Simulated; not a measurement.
# Band gap of TlBr (Pm-3m) from density functionals to GW, part 2 of 2

Aim: the gap of TlBr (Pm-3m) at several levels of theory on one structure, with the time that each takes.

Density functionals, hybrids and G0W0, plane waves, PAW. Known limits of the many-body steps: finite bands, screening cutoff and k mesh; no spin-orbit coupling in G0W0; d shells not analysed.

So far. Step 6 (PBE0 on the 4×4×4 mesh): Over mesh and listed points the gap is 3.183 eV, direct, at k = (0.000, 0.500, 0.000). PBE0 against HSE06: 3.183 − 2.548 = +0.635 eV, with the same mesh, files and cutoff, and both edges at the same k points. Step 7 (DDH-PBE0 on the 4×4×4 mesh): Over mesh and listed points the gap is 2.728 eV, direct, at k = (0.000, 0.500, 0.000). DDH-PBE0 against PBE0: 2.728 − 3.183 = −0.455 eV, with the same mesh, files and cutoff, and both edges at the same k points.

In doubt: masses and optical values from hybrid runs of this build are listed as unsure (steps 9, 10), which bears on the screening that GW takes from such a start.

### 8. G0W0@PBE, 4×4×4 mesh, 404 empty bands, screening to 200 eV, PAW set soft_1 files

G0W0 replaces the xc potential by a self-energy built once from the orbitals of the start. Levels are corrected in the window of bands that the input names, at points of the mesh.

This step: G0W0 on PBE, plane waves, PAW; PAW set soft_1.

The input, input.yaml:

```yaml
crystal:
  lattice:
    - [3.98, 0.0, 0.0]
    - [0.0, 3.98, 0.0]
    - [0.0, 0.0, 3.98]
  atoms:
    - { symbol: Tl, position: [0.0, 0.0, 0.0] }
    - { symbol: Br, position: [0.5, 0.5, 0.5] }
kpoints:
  mp_grid: { grid: [4, 4, 4] }
hamiltonian:
  xc: pbe
  pseudopotentials: { kind: paw, paw: { folder: soft_1 } }
scf:
  occupations: { method: fixed }
gw:
  n_empty_bands: 404
  ecut_chi: 200.0
  qp_bands: [v2, c2]
  qp_kpoints: band_edges
  screening: { model: contour_deformation }
```

Run with:

```console
$ dft run input.yaml --threads 24 --pin off --max-ram 82944MiB --backend cuda --events-out ev --progress --plain --runs-dir out --devices 1 --max-vram 78GiB
```

Numbers of over 12 decimals in the logs are rounded to 6 here.

What it wrote:

```text
GPUs: using 1 of 1 available (devices: 1).
[...]
GPU FFT provider: cuFFT
GPU libraries: cuBLAS 13.8.1, cuFFT 12.4.0, cuSOLVER 12.3.2
[...]
Crystal: 2 atoms, lattice volume = 63.045 Å³
Basis set: ecut = 420 eV, 1237 PW (Γ)
Bands: 14, of which v1, the nominal top of the filled ones, is band 10 counted from 1 (9 counted from 0)
Symmetry: 48 space group operations
[...]
k-points: 10 of 64
[...]
3    12     10.6990    -8.4421    -4.1681   -12.8337  0.7589    10.9240    10.9225  root
[...]
9     9      3.3394   -19.0122     2.9324   -15.0207  0.7157     2.2357     2.2802  root
     9    10      3.3394   -19.0122     2.9324   -15.0207  0.7157     2.2357     2.2802  root
     9    11      7.3945    -6.0888    -3.3796    -9.5470  0.8012     7.4734     7.4732  root
     9    12      7.3945    -6.0888    -3.3796    -9.5470  0.8012     7.4734     7.4732  root
[key lines of the parts left out:]
SCF converged after 7 iterations
Free energy (F): -14231.168012 eV
Fermi energy:    5.256802 eV
```

Elapsed: 4.3 s, on 1 × NVIDIA GB200 (shared by 2 runs) with 24 threads of Arm Neoverse V2, shared host; peak memory 1.5 GiB; 9.8 s of CPU time.

This step gave:

```yaml
bands_summed: 414
rpa_eps_infinity_on_this_mesh_eigenvalues: 6.578, 6.578, 6.578
plane_waves_in_the_screening_matrix: 437
g0w0_gap_over_the_corrected_points: 2.981 eV
k_of_the_valence_top: 0, 0, -0.5
k_of_the_conduction_bottom: 0, 0, -0.5
starting_gap_on_the_mesh: 1.855 eV
z_at_the_valence_top: 0.7598
z_at_the_conduction_bottom: 0.8020
least_direct_g0w0_gap_over_the_corrected_points: 2.981 eV
```

Over 4 of 10 irreducible mesh points the G0W0 gap is 2.981 eV, direct, at k = (0.000, 0.000, -0.500). The PBE gap of this run on the mesh is 1.855 eV. The two states that bound the G0W0 gap lie that far apart at the start, so the correction of the gap is 2.981 − 1.855 = +1.126 eV.

### 9. G0W0@HSE06, 4×4×4 mesh, 188 empty bands, screening to 120 eV, PAW set soft_1 files

This step: G0W0 on HSE06, plane waves, PAW; PAW set soft_1.

Edit input.yaml of step 8 so:

```diff
@@ -11,3 +11,3 @@
 hamiltonian:
-  xc: pbe
+  xc: hse06
   pseudopotentials: { kind: paw, paw: { folder: soft_1 } }
@@ -16,4 +16,4 @@
 gw:
-  n_empty_bands: 404
-  ecut_chi: 200.0
+  n_empty_bands: 188
+  ecut_chi: 120
   qp_bands: [v2, c2]
```

What it wrote:

```text
GPUs: using 1 of 1 available (devices: 1).
[...]
Crystal: 2 atoms, lattice volume = 63.045 Å³
Basis set: ecut = 420 eV, 1237 PW (Γ)
Bands: 14, of which v1, the nominal top of the filled ones, is band 10 counted from 1 (9 counted from 0)
Symmetry: 48 space group operations
[...]
k-points: 10 of 64
[...]
3    11      9.1738    -6.6772    -3.4873   -10.3316  0.8202     9.3411     9.3407  root
     3    12     11.1016    -8.0748    -3.8193   -12.1019  0.7919    11.3103    11.3094  root
[...]
9     9      2.4585   -18.9956     2.6682   -15.9011  0.7536     2.0281     2.0322  root
     9    10      2.4585   -18.9956     2.6682   -15.9011  0.7536     2.0281     2.0322  root
     9    11      7.5793    -5.8890    -3.1941    -9.2082  0.8268     7.7046     7.7044  root
     9    12      7.5793    -5.8890    -3.1941    -9.2082  0.8268     7.7046     7.7044  root
[key lines of the parts left out:]
Free energy (F): -14236.432924 eV
Fermi energy:    4.763876 eV
```

The job ended after 7.8 s (1 × NVIDIA GB200 (shared by 2 runs) with 24 threads; peak memory 1.3 GiB; 17 s of CPU time).

This step gave:

```
bands summed                                    : 198
RPA ε∞ on this mesh (eigenvalues)               : 4.983, 4.983, 4.983
plane waves in the screening matrix             : 179
G0W0 gap over the corrected points              : 3.218 eV
k of the valence top                            : 0, 0, -0.5
k of the conduction bottom                      : 0, 0, -0.5
starting gap on the mesh                        : 2.548 eV
Z at the valence top                            : 0.7943
Z at the conduction bottom                      : 0.8274
least direct G0W0 gap over the corrected points : 3.218 eV
```

Over 4 of 10 irreducible mesh points the G0W0 gap is 3.218 eV, direct, at k = (0.000, 0.000, -0.500). The HSE06 gap of this run on the mesh is 2.548 eV. The two states that bound the G0W0 gap lie that far apart at the start, so the correction of the gap is 3.218 − 2.548 = +0.670 eV. G0W0@HSE06 against G0W0@PBE with 198 bands (a further run, in the table below): 3.218 − 2.823 = +0.395 eV, with the same mesh, files and cutoffs, and both edges at the same k points.

### 10. G0W0@PBE0, 4×4×4 mesh, 188 empty bands, screening to 120 eV, PAW set soft_1 files

This step: G0W0 on PBE0, plane waves, PAW; PAW set soft_1.

Edit input.yaml of step 9 so:

```diff
@@ -11,3 +11,3 @@
 hamiltonian:
-  xc: hse06
+  xc: pbe0
   pseudopotentials: { kind: paw, paw: { folder: soft_1 } }
```

What it wrote:

```text
GPUs: using 1 of 1 available (devices: 1).
[...]
Crystal: 2 atoms, lattice volume = 63.045 Å³
Basis set: ecut = 420 eV, 1237 PW (Γ)
Bands: 14, of which v1, the nominal top of the filled ones, is band 10 counted from 1 (9 counted from 0)
Symmetry: 48 space group operations
[...]
k-points: 10 of 64
[...]
3    11      9.4931    -6.6670    -3.3837   -10.0006  0.8338     9.4429     9.4429  root
     3    12     11.4639    -8.0584    -3.6852   -11.7179  0.8102    11.4383    11.4383  root
[...]
9     9      2.0669   -18.9959     2.5020   -16.2874  0.7739     1.8597     1.8604  root
     9    10      2.0669   -18.9959     2.5020   -16.2874  0.7739     1.8597     1.8604  root
     9    11      7.8897    -5.8737    -3.1041    -8.8823  0.8396     7.7942     7.7941  root
     9    12      7.8897    -5.8737    -3.1041    -8.8823  0.8396     7.7942     7.7941  root
[key lines of the parts left out:]
Free energy (F): -14233.375700 eV
Fermi energy:    4.421199 eV
```

The job ended after 7 s (1 × NVIDIA GB200 (shared by 2 runs) with 24 threads; peak memory 1.3 GiB).

This step gave:

* bands summed: 198
* RPA ε∞ on this mesh (eigenvalues): 4.503, 4.503, 4.503
* plane waves in the screening matrix: 179
* G0W0 gap over the corrected points: 3.418 eV
* k of the valence top: 0, 0, -0.5
* k of the conduction bottom: 0, 0, -0.5
* starting gap on the mesh: 3.183 eV
* Z at the valence top: 0.8096
* Z at the conduction bottom: 0.8402
* least direct G0W0 gap over the corrected points: 3.418 eV

Over 4 of 10 irreducible mesh points the G0W0 gap is 3.418 eV, direct, at k = (0.000, 0.000, -0.500). The PBE0 gap of this run on the mesh is 3.183 eV. The two states that bound the G0W0 gap lie that far apart at the start, so the correction of the gap is 3.418 − 3.183 = +0.235 eV. G0W0@PBE0 against G0W0@HSE06 with 198 bands: 3.418 − 3.218 = +0.200 eV, with the same mesh, files and cutoffs, and both edges at the same k points. The program's warnings for this run: coarse exchange mesh.

### 11. The ladder

Each gap is the least one over the points named; times are wall times on shared hosts, not benchmarks. A G0W0 time includes the run's own self-consistent start. Runs with listed points see these and the mesh alone, so an edge that moves elsewhere is missed. Rows marked * are further runs, not shown as steps, whose inputs differ from the G0W0 step on the same start in the columns given; solver thresholds can differ too. Symmetry makes (0.000, 0.500, 0.000) and (0.000, 0.000, -0.500) one point.

| level | mesh | files, cutoff | bands summed, screening | points | gap (eV) | valence top | conduction bottom | least direct gap (eV) | time |
| --- | --- | --- | --- | --- | --- | --- | --- | --- | --- |
| LDA | 6×6×6 | soft_1 PAW, 420 eV | - | mesh and listed points | 1.674 | (0.000, 0.500, 0.000) | (0.000, 0.500, 0.000) | 1.674 | 1.4 s |
| PBE | 6×6×6 | soft_1 PAW, 420 eV | - | mesh and path | 1.862 | (0.000, 0.500, 0.000) | (0.000, 0.500, 0.000) | 1.862 | 2.2 s |
| PBE+SOC | 6×6×6 | soft_1 PAW, 420 eV | - | mesh and listed points | 1.250 | (0.000, 0.500, 0.000) | (0.500, 0.500, 0.500) | 1.652 | 2.9 s |
| HSE06 | 4×4×4 | soft_1 PAW, 420 eV | - | mesh and listed points | 2.548 | (0.000, 0.500, 0.000) | (0.000, 0.500, 0.000) | 2.548 | 4 s |
| PBE0 | 4×4×4 | soft_1 PAW, 420 eV | - | mesh and listed points | 3.183 | (0.000, 0.500, 0.000) | (0.000, 0.500, 0.000) | 3.183 | 3.5 s |
| DDH-PBE0 | 4×4×4 | soft_1 PAW, 420 eV | - | mesh and listed points | 2.728 | (0.000, 0.500, 0.000) | (0.000, 0.500, 0.000) | 2.728 | 5.9 s |
| G0W0@PBE* | 4×4×4 | soft_1 PAW, 420 eV | 76, 60 eV | 4 of 10 irreducible mesh points | 2.636 | (0.000, 0.000, -0.500) | (0.000, 0.000, -0.500) | 2.636 | 2.8 s |
| G0W0@PBE* | 4×4×4 | soft_1 PAW, 420 eV | 198, 120 eV | 4 of 10 irreducible mesh points | 2.823 | (0.000, 0.000, -0.500) | (0.000, 0.000, -0.500) | 2.823 | 3.7 s |
| G0W0@PBE | 4×4×4 | soft_1 PAW, 420 eV | 414, 200 eV | 4 of 10 irreducible mesh points | 2.981 | (0.000, 0.000, -0.500) | (0.000, 0.000, -0.500) | 2.981 | 4.3 s |
| G0W0@HSE06 | 4×4×4 | soft_1 PAW, 420 eV | 198, 120 eV | 4 of 10 irreducible mesh points | 3.218 | (0.000, 0.000, -0.500) | (0.000, 0.000, -0.500) | 3.218 | 7.8 s |
| G0W0@PBE0 | 4×4×4 | soft_1 PAW, 420 eV | 198, 120 eV | 4 of 10 irreducible mesh points | 3.418 | (0.000, 0.000, -0.500) | (0.000, 0.000, -0.500) | 3.418 | 7 s |

### 12. Summary of results

```yaml
lda_over_mesh_and_listed_points: 1.674 eV
pbe_over_mesh_and_path: 1.862 eV
pbe_soc_over_mesh_and_listed_points: 1.250 eV
hse06_over_mesh_and_listed_points: 2.548 eV
pbe0_over_mesh_and_listed_points: 3.183 eV
ddh_pbe0_over_mesh_and_listed_points: 2.728 eV
g0w0_pbe_414_bands_4x4x4_over_4_of_10_irreducible_mesh_points: 2.981 eV
g0w0_hse06_over_4_of_10_irreducible_mesh_points: 3.218 eV
g0w0_pbe0_over_4_of_10_irreducible_mesh_points: 3.418 eV
known_limits: finite bands, screening cutoff and k mesh; no spin-orbit coupling in G0W0; d shells not analysed
```

What this shows: The rows run from 1.250 eV (PBE+SOC) to 3.418 eV (G0W0@PBE0). They differ in mesh, bands and screening cutoff of G0W0 and the points over which the gap was sought as well as in level, so only pairs that share these are like for like. PBE against LDA: 1.862 − 1.674 = +0.188 eV, with the same mesh, files and cutoff, and both edges at the same k points. PBE0 against HSE06: 3.183 − 2.548 = +0.635 eV, with the same mesh, files and cutoff, and both edges at the same k points. DDH-PBE0 against PBE0: 2.728 − 3.183 = −0.455 eV, with the same mesh, files and cutoff, and both edges at the same k points. G0W0@HSE06 against G0W0@PBE with 198 bands: 3.218 − 2.823 = +0.395 eV, with the same mesh, files and cutoffs, and both edges at the same k points. G0W0@PBE0 against G0W0@HSE06 with 198 bands: 3.418 − 3.218 = +0.200 eV, with the same mesh, files and cutoffs, and both edges at the same k points. The dielectric-dependent hybrid took 0.166 of exact exchange, against 0.25 in PBE0. G0W0@PBE (414 bands, 4×4×4) moves the gap of its own start on the mesh by 2.981 − 1.855 = +1.126 eV, between the same two levels. Both edges that PBE shows over mesh and path lie at k points where levels were corrected. Levels at other points were not corrected, so a lower G0W0 gap elsewhere in the zone is not ruled out. G0W0@HSE06 moves the gap of its own start on the mesh by 3.218 − 2.548 = +0.670 eV, between the same two levels. Both edges that HSE06 shows over mesh and listed points lie at k points where levels were corrected. Levels at other points were not corrected, so a lower G0W0 gap elsewhere in the zone is not ruled out. G0W0@PBE0 moves the gap of its own start on the mesh by 3.418 − 3.183 = +0.235 eV, between the same two levels. Both edges that PBE0 shows over mesh and listed points lie at k points where levels were corrected. Levels at other points were not corrected, so a lower G0W0 gap elsewhere in the zone is not ruled out. What spin-orbit coupling does to the G0W0 levels was not computed, so no sum with the G0W0 gap is formed. For G0W0@PBE: from 76 bands and 60 eV to 414 bands and 200 eV the gap moves by 2.981 − 2.636 = +0.345 eV (rung by rung 2.636, 2.823, 2.981 eV); bands and screening cutoff rise together, so their parts are not told apart. A line in one over the bands through the two highest rungs gives 2.981 + (2.981 − 2.823) × 198 / (414 − 198) = 3.126 eV, and through the pair below 2.823 + (2.823 − 2.636) × 76 / (198 − 76) = 2.939 eV. The two differ by 0.187 eV, not under the 0.030 eV asked, so the law does not hold well over these rungs and the limit is not known. The other G0W0 rows are shown at one basis each (198 bands), so their distance from the limit is not known here. For G0W0@PBE0: the program's warnings for this run: coarse exchange mesh. The G0W0 runs are scalar-relativistic. One-shot GW is known to converge slowly in bands for compounds with shallow d shells. The cell holds Tl; the filling of the d shell and its place against the gap were not analysed here. No pair of G0W0 runs that differ in the mesh alone is shown (4×4×4 is a supercell whose nearest images lie 16 Å apart), so the error from the mesh is not known here. G0W0@PBE runs of this series with other atomic data on the same mesh, not shown as steps, give 2.802 eV (hard PAW, 680 eV, 207 bands, screening to 120 eV; the table's row with the same empty bands and screening cutoff has 2.823 eV); where bands and cutoffs differ too, the part of the files is not isolated.

[Paths, hosts, dates, memory and timing lines, banners, echoed tables and standing remarks are left out of the program output.]

[Logs are printed without paths, hosts, clocks, repeated set-up lines and the standing remarks that a program may print on its own settings, such as how far it seeks lower states.]

[Runs of the session that timed out or met a known fault of the program may be left out.]

[Cells called generated may have been cut or substituted from an entry of the Crystallography Open Database or the Materials Project.]

[Hosts, paths, dates, database ids (printed as entryN), source tags and the programs' standing remarks are cut or masked in the printed files.]

[Where an RPA ε∞ is given, it is that of the G0W0 mesh and is not shown converged in it. Names of k-points follow the symmetry that the program found, which can be lower than the space group named. Band edges on a path are those of the sampled points; other points can move an edge, and change direct to indirect where valleys lie close.]

[Hybrid gaps are those of their k-mesh and are not shown converged in it.]
